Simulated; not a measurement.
CdBrCl sheet (P3m1):

```xyz
3
Lattice="3.9887 0.0063 0.0000 1.9865 3.4584 0.0000 0.0000 0.0000 29.8155" Properties=species:S:1:pos:R:3 pbc="T T T"
Cd    3.9831    2.3057    9.3732
Br   -0.0004   -0.0039   10.9654
Cl    1.9916    1.1508    7.9724
```

Q: How large are the leading components of χ(2) far below the gap, by density functional theory with PBE, without spin-orbit coupling?

A: By program:

```
component  unnamed, PBE, with local fields (nm·pm/V)
      xxy                                       2.7
      xxz                                       0.3
      yyy                                       2.7
      yyz                                       0.3
      zzz                                       0.1
```

Sizes are given without sign. The space group P3m1 has no centre of inversion. A semilocal gap that is too small makes χ(2) too large.

Cells made by substitution are models, which may or may not match a known phase.

Run times and hardware (PBE, CdBrCl, 3 atoms, k-mesh 8×8×1, cutoff 420 eV), all on 4 threads of AMD EPYC 9R45 (Zen 5), shared host:

| run | wall time |
| --- | --- |
| cell relaxation | 9.7 s |
| SCF and bands | 5.2 s |
| dielectric response | 90 s |

[Logs are printed without paths, hosts, clocks, repeated set-up lines and the standing remarks that a program may print on its own settings, such as how far it seeks lower states.]
